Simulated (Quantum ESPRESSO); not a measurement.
## HfN: vibrational entropy S against temperature, fitted and tested on a withheld row

The database entry behind the starting cell differs from later determinations by our own check (about 0.3 % short), so it need not match the best structure at ambient conditions.

System: HfN, 1 Hf and 1 N in the cell, space group Fm-3m. Cell as run: a = 3.212, b = 3.212, c = 3.212 Å, angles 60.0, 60.0, 60.0°, 2 atoms. From the study “HfN (Fm-3m): from the cell to the phonon bands”.

Method: DFT PBE, scalar-relativistic, plane waves, GBRV ultrasoft pseudopotentials (Quantum ESPRESSO 7.5). Settings shared by all rows: cutoff 45 Ry, 15×15×15 k-mesh, Marzari-Vanderbilt occupations, smearing width 0.02 Ry, 3×3×3 q-mesh, acoustic sum rule “crystal”, DOS mesh 17×17×17. These are harmonic frequencies at zero temperature: anharmonic shifts and linewidths and thermal expansion are left out. Spin-orbit coupling is left out, which can matter for the heavy elements here. The runs are without spin polarisation, although the cell has an odd electron count or an open d or f shell, so a magnetic state was not tested.

Harmonic thermodynamic functions per atom, summed over the density of states scaled to three modes an atom; melting is ignored.

The table, with one value held back:

```tsv
temperature (K)	vibrational entropy S (J/mol-atom/K)
0	0.00
50	1.67
100	6.74
200	15.78
300	23.22
400	?
500	34.28
600	38.52
700	42.17
800	45.37
900	48.22
1000	50.78
```

Choose a law, fit it, and give the withheld vibrational entropy S (temperature = 400 K).

**Law.** At high temperature the harmonic entropy is S = 3R [ln(T/θ₀) + 1] + b/T², with kθ₀ the geometric mean of ħω, so S − 3R ln T is a straight line in 1/T² (3R = 24.943 J/(mol K), T in K). Only rows from 300 K up are used. In symbols, S − 3R ln T = c0 + c1 (10⁴/T²), with vibrational entropy S in J/mol-atom/K.

**Fit.** Least squares on 7 rows: the means are 0.0338953 for 10⁴/T² and -120.915 for S − 3R ln T; the sums about the means are Sxx = 0.00758787 and Sxy = 0.184503. So c1 = Sxy/Sxx = 24.3155 and c0 = -120.915 − c1 × 0.0338953 = -121.74.

```tsv
temperature (K)	10⁴/T²	S − 3R ln T	computed	fit	computed − fit
300	0.11111	-119.0517	23.22	23.233	-0.013
500	0.04	-120.7335	34.28	34.246	0.034
600	0.027778	-121.0412	38.52	38.497	0.023
700	0.020408	-121.2362	42.17	42.162	0.008
800	0.015625	-121.3669	45.37	45.377	-0.007
900	0.012346	-121.4549	48.22	48.235	-0.015
1000	0.01	-121.5229	50.78	50.806	-0.026
```

The intercept is 3R (1 − ln θ₀), so θ₀ = exp(1 − c0/3R) = 358 K, or 249 cm⁻¹.

**Prediction.** At temperature = 400 K, 10⁴/T² = 0.0625, the fit gives S − 3R ln T = -120.2203, so the law predicts 29.227 J/mol-atom/K. The computed value is 29.27 J/mol-atom/K, 0.043 above the prediction (0.1 % of it). The row lies between fitted rows, so this is an interpolation.

Measured cost of this study's runs, whether or not they are used above (PBE, HfN, 2 atoms, k-mesh 15×15×15, cutoff 45 Ry, q-mesh 3×3×3), on shared hosts:

| program | run | hardware | wall time |
| --- | --- | --- | --- |
| Quantum ESPRESSO's ph.x | phonons by linear response | 4 MPI ranks of Arm Neoverse V1 | 27 min |
| Quantum ESPRESSO's matdyn.x | phonon density of states, Eliashberg function | 1 thread of Arm Neoverse V1 | 36 s |

Each time is that of one step. Some steps read the files of earlier runs, which need not all be listed here.

[Host names and launcher messages were left out of these logs when they were recorded.]

[Logs are printed without paths, hosts, clocks, repeated set-up lines and the standing remarks that a program may print on its own settings, such as how far it seeks lower states.]

[Hosts, paths, dates, database ids (printed as entryN), source tags and the programs' standing remarks are cut or masked in the printed files.]
